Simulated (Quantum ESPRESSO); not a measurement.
# LiF (Griceite): pressure against volume, fitted and tested on a withheld row

System: LiF (Griceite), 1 Li and 1 F in the cell, space group Fm-3m. From the study “LiF (Griceite): from Born charge to LO-TO splitting”.

Method: DFT LDA, scalar-relativistic, plane waves, GBRV ultrasoft pseudopotentials (Quantum ESPRESSO 7.5). Settings shared by all rows: cutoff 55 Ry, 12×12×12 k-mesh, fixed occupations, SCF threshold 1.00e-12 Ry.

Each row is one run; the cell is scaled evenly and the fractional positions agree within 0.0002.

Results; the value marked ? is withheld (times on 4 MPI ranks of Arm Neoverse V2, shared host):

```csv
volume (Å³/atom),pressure (GPa),time
7.0337,6.13,2 s
7.2582,?,2.2 s
7.4827,0.00,2.1 s
7.7071,-2.42,2 s
7.9316,-4.47,2.1 s
```

**Question.** Fit the rows given and predict the pressure at volume = 7.2582 Å³/atom.

**Law.** The bulk modulus is B = −dP/d ln V, and it changes with volume, so the pressure is fitted as a parabola in u = ln(V/7.4827). In symbols, P = c0 + c1 u + c2 u², with pressure in GPa.

**Fit.** Least squares on 4 rows gives c0 = 0.0020635, c1 = -87.5459 and c2 = 185.469.

```csv
volume (Å³/atom),u,computed,fit,computed − fit
7.0337,-0.061881,6.13,6.130,0.000
7.4827,0,0.00,0.002,-0.002
7.7071,0.029548,-2.42,-2.423,0.003
7.9316,0.058261,-4.47,-4.469,-0.001
```

At V = 7.4827, where u = 0, the slope gives B = −dP/d ln V = 87.5 GPa. The fit crosses zero pressure at u = 2.4e-5, V = 7.483 Å³/atom.

**Prediction.** At volume = 7.2582 Å³/atom, u = -0.030462, so the law predicts 2.841 GPa. The computed value is 2.82 GPa, 0.021 below the prediction (0.7 % of it). The row lies between fitted rows, so this is an interpolation.

[Host names and launcher messages were left out of these logs when they were recorded.]

[Logs are printed without paths, hosts, clocks, repeated set-up lines and the standing remarks that a program may print on its own settings, such as how far it seeks lower states.]

[Hosts, paths, dates, database ids (printed as entryN), source tags and the programs' standing remarks are cut or masked in the printed files.]
